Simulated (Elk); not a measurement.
## Optical response of PbI2

Wanted: where PbI2 starts to absorb, how strongly, and its refractive index.

Calculated with Elk 11.2.3 (patched build); DFT, PBE, all-electron APW+lo, Dirac cores, scalar-relativistic bands, independent-particle optical response without local fields.

### Step 1. Set-up

Symmetry: P-3m1, No. 164, trigonal system. The conventional cell has a = 4.555 Å, b = 4.555 Å, c = 6.977 Å, α = 90.00°, β = 90.00°, γ = 120.00°. Nearest to Pb lie 6 I at 3.21 Å. I has 3 Pb at 3.21 Å nearest. Farther neighbours and most contacts between anions are not listed.

### Step 2. Ground state

The self-consistent density comes first; it also tells whether there is a gap, which decides the occupations and the need for a Drude term.

This step: DFT, PBE, all-electron APW+lo, Dirac cores, scalar-relativistic bands, ground state (Elk 11.2.3 (patched build)).

Input file elk.in:

```
tasks
  0
  120

xctype
  20

nempty
  14

lorbcnd
  .true.

rgkmax
  7.0

swidth
  0.0018375

maxscl
  100

epsengy
  1e-05

sppath
  './'

avec
  8.607702497629 0.000000000000 0.000000000000
  -4.303851248814 7.454489031165 0.000000000000
  0.000000000000 0.000000000000 13.184619171514

atoms
  2
  'Pb.in'
  1
  0.000000000000 0.000000000000 0.000000000000   0.000 0.000 0.000
  'I.in'
  2
  0.666666666667 0.333333333333 0.735000000000   0.000 0.000 0.000
  0.333333333333 0.666666666667 0.265000000000   0.000 0.000 0.000

ngridk
  8 8 5
```

On the command line:

```bash
> OMP_NUM_THREADS=4 elk
```

Numbers of over 12 decimals in the logs are rounded to 6 here.

The program printed:

```text
┌─────────────────────────┐
│ Elk code version 11.2.3 │
└─────────────────────────┘

All units are atomic (Hartree, Bohr, etc.)

┌─────────────────────────────────────────────────┐
│ Ground-state run starting from atomic densities │
└─────────────────────────────────────────────────┘

Lattice vectors :
   8.607702498       0.000000000       0.000000000
  -4.303851249       7.454489031       0.000000000
   0.000000000       0.000000000       13.18461917

Reciprocal lattice vectors :
  0.7299491716      0.4214363507      -0.000000000
   0.000000000      0.8428727014       0.000000000
   0.000000000      -0.000000000      0.4765541746

Unit cell volume      :    846.0045882
Brillouin zone volume :   0.2932019718

Muffin-tin inner radius fraction :   0.1000000000E-01

Nuclei treated as point charges

Species : 1 (Pb)
 parameters loaded from : Pb.in
 name : lead
 nuclear charge    :   -82.00000000
 electronic charge :    82.00000000
 atomic mass :    377702.4943
 muffin-tin radius :    2.800000000
 number of radial points in muffin-tin :   1393
 inner part over the whole radius :   0.9993555083E-02
 number on inner part of muffin-tin    :   1001
 approximate nuclear radius :   0.1047603524E-03
 number of mesh points to nuclear radius :    525
 atomic positions (lattice), magnetic fields (Cartesian) :
  1 :   0.00000000  0.00000000  0.00000000    0.00000000  0.00000000  0.00000000

Species : 2 (I)
 parameters loaded from : I.in
 name : iodine
 nuclear charge    :   -53.00000000
 electronic charge :    53.00000000
 atomic mass :    231332.6972
 muffin-tin radius :    2.600000000
 number of radial points in muffin-tin :   1193
 inner part over the whole radius :   0.9964907323E-02
 number on inner part of muffin-tin    :    851
 approximate nuclear radius :   0.9002358621E-04
 number of mesh points to nuclear radius :    431
 atomic positions (lattice), magnetic fields (Cartesian) :
  1 :  -0.33333333  0.33333333 -0.26500000    0.00000000  0.00000000  0.00000000
  2 :   0.33333333 -0.33333333  0.26500000    0.00000000  0.00000000  0.00000000

Total number of atoms per unit cell :    3
Total muffin-tin volume :    239.1966759
 ratio of muffin-tin to unit cell volume :   0.2827368541

Spin treatment :
 spin-unpolarised

Number of Bravais lattice symmetries :   24
Number of crystal symmetries         :   12
Crystal has inversion symmetry
Real symmetric eigensolver will be used

k-point grid :      8     8     5
k-point offset :    0.000000000       0.000000000       0.000000000
k-point set is reduced with full crystal symmetry group
Total number of k-points :       40

Muffin-tin radius times maximum |G+k| :    7.000000000
 using average radius
Maximum |G+k| for APW functions       :    2.625000000
Maximum (1/2)|G+k|²                   :    3.445312500
Maximum |G| for potential and density :    12.00000000
Constant for pseudocharge density :    8
 order of it for each species :   15  15
 order of it for pair densities of each species (exact exchange by exxq0 0: 15) :   11   9
Radial integration step length :    1

G-vector grid sizes :     35    35    54
Number of G-vectors :    24687

Maximum angular momentum used for
 APW functions            :    8
 outer part of muffin-tin :    6
 inner part of muffin-tin :    2

Total nuclear charge    :   -188.0000000
Total core charge       :    140.0000000
Total valence charge    :    48.00000000
Total excess charge     :    0.000000000
Total electronic charge :    188.0000000

Effective Wigner radius, rₛ :    1.024177946

Number of empty states         :     42
Total number of valence states :     67
Total number of core states    :    140

Conduction state local-orbitals added automatically
Third-order local-orbitals added for an l without core states : F
Total number of local-orbitals :    192

Exchange-correlation functional :     20     0     0
 Perdew-Burke-Ernzerhof, Phys. Rev. Lett. 77, 3865 (1996)
 gradient requirement :    1
 generalised gradient approximation (GGA)

Smearing type :    3
 Fermi-Dirac
Smearing width :   0.1837500000E-02
Effective electronic temperature (K) :    580.2366081

Mixing type :    3
 Broyden mixing, J. Phys. A: Math. Gen. 17, L317 (1984)

Kohn-Sham potential initialised from atomic data

┌──────────────────────────────┐
│ Self-consistent loop started │
└──────────────────────────────┘

┌─────────────────┐
│ Loop number : 1 │
└─────────────────┘

Energies :
 Fermi                       :     0.73689192418731E-02
 sum of occupied eigenvalues :     -21652.356916984
 electron kinetic            :      39461.799516838
 core electron kinetic       :      38953.444723179
 Coulomb                     :     -73875.797563598
 Coulomb potential           :     -60115.398833790
 nuclear-nuclear             :     -2458.6417778960
 electron-nuclear            :     -82754.743814991
 Hartree                     :      11337.588029289
 Madelung                    :     -43818.098146703
 xc potential                :     -998.75760003203
 exchange                    :     -742.88816623731
 correlation                 :     -10.768721374961
 electron entropic           :    -0.42050143864101E-11
 total energy                :     -35167.654934372

Density of states at Fermi energy :   0.5469315418E-07
 (states/Hartree/unit cell)

Estimated indirect band gap :   0.9083921023E-01
 from k-point 26 to k-point 26
Estimated direct band gap   :   0.9083921023E-01
 at k-point 26

Charges :
 core                        :    140.0000000
 valence                     :    48.00000000
 interstitial                :    6.069239435
 muffin-tins (core leakage)
  species : 1 (Pb)
   atom 1                    :    79.99806752     (  0.1214979632E-02)
  species : 2 (I)
   atom 1                    :    50.96634652     (  0.2005827384E-03)
   atom 2                    :    50.96634652     (  0.2005827384E-03)
 total in muffin-tins        :    181.9307606
 total calculated charge     :    187.9980197
 total charge                :    188.0000000
 error                       :   0.1980269715E-02

┌─────────────────┐
│ Loop number : 2 │
└─────────────────┘

Energies :
 Fermi                       :     0.82882638247142E-02
 sum of occupied eigenvalues :     -21652.230478633
 electron kinetic            :      39460.875433564
 core electron kinetic       :      38952.711526183
 Coulomb                     :     -73875.795268893
 Coulomb potential           :     -60115.292598585
 nuclear-nuclear             :     -2458.6417778960
 electron-nuclear            :     -82754.842525825
 Hartree                     :      11337.689034828
 Madelung                    :     -43818.148969600
 xc potential                :     -997.81331361172
 exchange                    :     -742.88849739453
 correlation                 :     -10.768776549007
 electron entropic           :    -0.42065042017928E-11
 total energy                :     -35168.577109272

Density of states at Fermi energy :   0.5468830276E-07
 (states/Hartree/unit cell)

Estimated indirect band gap :   0.9068458874E-01
 from k-point 26 to k-point 26
Estimated direct band gap   :   0.9068458874E-01
 at k-point 26

Charges :
 core                        :    140.0000000
 valence                     :    48.00000000
 interstitial                :    6.069177877
 muffin-tins (core leakage)
  species : 1 (Pb)
   atom 1                    :    80.00136281     (  0.1214014834E-02)
  species : 2 (I)
   atom 1                    :    50.96472966     (  0.2005998419E-03)
   atom 2                    :    50.96472966     (  0.2005998419E-03)
 total in muffin-tins        :    181.9308221
 total calculated charge     :    187.9980208
 total charge                :    188.0000000
 error                       :   0.1979152293E-02

RMS change in Kohn-Sham potential (target) :   0.1518292974     (  0.1000000000E-05)
Absolute change in total energy (target)   :   0.9221749000     (  0.1000000000E-04)

[... 13 loops left out ...]

┌──────────────────┐
│ Loop number : 16 │
└──────────────────┘

Energies :
 Fermi                       :     0.115237
 sum of occupied eigenvalues :     -21633.746296857
 electron kinetic            :      39461.440320064
 core electron kinetic       :      38951.649156618
 Coulomb                     :     -73874.621208004
 Coulomb potential           :     -60109.961230799
 nuclear-nuclear             :     -2458.6417778960
 electron-nuclear            :     -82757.559414192
 Hartree                     :      11341.579984085
 Madelung                    :     -43819.640592604
 xc potential                :     -985.22538612191
 exchange                    :     -742.90338879504
 correlation                 :     -10.770709616670
 electron entropic           :    -0.42625869510751E-11
 total energy                :     -35166.854986351

Density of states at Fermi energy :   0.5484199193E-07
 (states/Hartree/unit cell)

Estimated indirect band gap :   0.8383059268E-01
 from k-point 26 to k-point 26
Estimated direct band gap   :   0.8383059268E-01
 at k-point 26

Charges :
 core                        :    140.0000000
 valence                     :    48.00000000
 interstitial                :    5.997963418
 muffin-tins (core leakage)
  species : 1 (Pb)
   atom 1                    :    80.16038884     (  0.1168399702E-02)
  species : 2 (I)
   atom 1                    :    50.92082387     (  0.2000603856E-03)
   atom 2                    :    50.92082387     (  0.2000603856E-03)
 total in muffin-tins        :    182.0020366
 total calculated charge     :    187.9980906
 total charge                :    188.0000000
 error                       :   0.1909422564E-02

RMS change in Kohn-Sham potential (target) :   0.2243273954E-07 (  0.1000000000E-05)
Absolute change in total energy (target)   :   0.8397808415E-05 (  0.1000000000E-04)

Convergence targets achieved

┌──────────────────┐
│ Loop number : 17 │
└──────────────────┘

Energies :
 Fermi                       :     0.115237
 sum of occupied eigenvalues :     -21633.746297163
 electron kinetic            :      39461.440320134
 core electron kinetic       :      38951.649156423
 Coulomb                     :     -73874.621207985
 Coulomb potential           :     -60109.961230828
 nuclear-nuclear             :     -2458.6417778960
 electron-nuclear            :     -82757.559414092
 Hartree                     :      11341.579984003
 Madelung                    :     -43819.640592571
 xc potential                :     -985.22538646897
 exchange                    :     -742.90338879312
 correlation                 :     -10.770709617133
 electron entropic           :    -0.42625852630434E-11
 total energy                :     -35166.854986262

Density of states at Fermi energy :   0.5484198502E-07
 (states/Hartree/unit cell)

Estimated indirect band gap :   0.8383058922E-01
 from k-point 26 to k-point 26
Estimated direct band gap   :   0.8383058922E-01
 at k-point 26

Charges :
 core                        :    140.0000000
 valence                     :    48.00000000
 interstitial                :    5.997963438
 muffin-tins (core leakage)
  species : 1 (Pb)
   atom 1                    :    80.16038883     (  0.1168399704E-02)
  species : 2 (I)
   atom 1                    :    50.92082387     (  0.2000603847E-03)
   atom 2                    :    50.92082387     (  0.2000603847E-03)
 total in muffin-tins        :    182.0020366
 total calculated charge     :    187.9980906
 total charge                :    188.0000000
 error                       :   0.1909422574E-02

┌──────────────────────────────┐
│ Self-consistent loop stopped │
└──────────────────────────────┘

Warning : core states of species 1 leak from the muffin-tin :   0.1168399704E-02

Warning : core states of species 2 leak from the muffin-tin :   0.2000603847E-03

Wrote STATE.OUT
```

Run time: 37 s. Hardware: 4 threads of Intel Xeon Platinum 8259CL at 2.50GHz (Skylake/Cascade Lake), shared host; peak memory 0.21 GiB.

This step gave:

* total energy: -35167 Ha
* Fermi energy: 3.136 eV
* DOS at the Fermi level: 2.02e-9 states/eV/cell
* gap on the k-mesh: 2.281 eV
* direct gap on the mesh: 2.281 eV

There is a gap, 2.28 eV on this mesh (points off the mesh can give less), so no carriers' term is needed.

### Step 3. Independent particles

The spectrum is a sum over vertical transitions between filled and empty bands at the fixed density, so many empty bands are needed.

This step: DFT, PBE, all-electron APW+lo, Dirac cores, scalar-relativistic bands, independent-particle optical response without local fields (Elk 11.2.3 (patched build)).

elk.in: that of step 2 with these lines changed.

```diff
@@ -1,4 +1,7 @@
 tasks
-  0
-  120
+  121
+
+optcomp
+  1 1
+  3 3
 
@@ -17,9 +20,7 @@
 swidth
-  0.0018375
+  0.0073499
 
-maxscl
-  100
-
-epsengy
-  1e-05
+wplot
+  400 100 0
+  0.0 0.80849
```

On the command line:

```bash
> OMP_NUM_THREADS=4 elk
```

The program printed:

```text
┌─────────────────────────────────┐
│ Elk code version 11.2.3 started │
└─────────────────────────────────┘

Info(readinput): the functional depends on the density's gradient
 muffin-tin radial points multiplied by    2.00000
 (not where nrmtscf is given)

┌────────────────────┐
│ Current task : 121 │
└────────────────────┘

Info(dielectric):
 dielectric tensor written to EPSILON_ij.OUT
 optical conductivity written to SIGMA_ij.OUT
 for components
  i = 1, j = 1
  i = 3, j = 3

┌──────────────────┐
│ Elk code stopped │
└──────────────────┘
```

Wall time 3.9 s (4 threads); peak memory 0.06 GiB.

Read-outs, printed or worked out from the files:

```
electronic dielectric constant ε∞, mean over x, y and z (by symmetry where fewer were run) : 7.105
main peak of Im epsilon, first axis                                                        : 4.085 eV
```

Values under the direct gap are tails of Lorentzian lines. Im ε against photon energy; read off at these points:

| photon energy (eV) | E ∥ x | E ∥ z |
| --- | --- | --- |
| 0.00 | 0 | 0 |
| 0.50 | 0.0692 | 0.0598 |
| 1.00 | 0.154 | 0.133 |
| 1.50 | 0.283 | 0.243 |
| 2.00 | 0.529 | 0.476 |
| 2.50 | 1.26 | 1.15 |
| 3.00 | 4.32 | 2.94 |
| 3.50 | 13.3 | 7.29 |
| 4.00 | 15.0 | 14.0 |
| 4.07 | 15.3 | 14.7 |
| 4.29 | 14.5 | 15.5 |
| 4.50 | 12.2 | 14.8 |
| 5.00 | 6.28 | 8.99 |
| 5.50 | 3.58 | 4.18 |
| 6.00 | 2.63 | 2.46 |
| 6.50 | 2.15 | 1.29 |
| 7.00 | 2.51 | 1.56 |
| 7.50 | 4.33 | 3.06 |
| 7.65 | 4.63 | 3.80 |
| 8.00 | 3.70 | 4.22 |
| 8.50 | 2.90 | 3.98 |
| 9.00 | 2.83 | 3.22 |
| 9.50 | 2.36 | 3.21 |
| 10.00 | 2.36 | 2.81 |
| 10.50 | 2.21 | 2.41 |
| 11.00 | 2.22 | 1.97 |
| 11.50 | 1.72 | 1.56 |
| 12.00 | 1.29 | 1.25 |
| 12.50 | 0.924 | 0.841 |
| 13.00 | 0.742 | 0.717 |
| 13.50 | 0.644 | 0.586 |
| 14.00 | 0.590 | 0.588 |
| 14.50 | 0.569 | 0.562 |
| 15.00 | 0.618 | 0.542 |
| 15.50 | 0.682 | 0.575 |
| 16.00 | 0.531 | 0.472 |
| 16.50 | 0.410 | 0.368 |
| 17.00 | 0.357 | 0.338 |
| 17.50 | 0.330 | 0.312 |
| 18.00 | 0.304 | 0.308 |
| 18.50 | 0.326 | 0.316 |
| 19.00 | 0.432 | 0.483 |
| 19.50 | 0.589 | 0.580 |
| 20.00 | 0.600 | 0.555 |
| 20.50 | 0.336 | 0.352 |
| 21.00 | 0.192 | 0.212 |
| 21.50 | 0.177 | 0.170 |

(Continued in part 2 of 2.)

[Machine, clock and banner lines and Python warnings are left out of the logs.]

[Logs are printed without paths, hosts, clocks, repeated set-up lines and the standing remarks that a program may print on its own settings, such as how far it seeks lower states.]

[Hosts, paths, dates, database ids (printed as entryN), source tags and the programs' standing remarks are cut or masked in the printed files.]
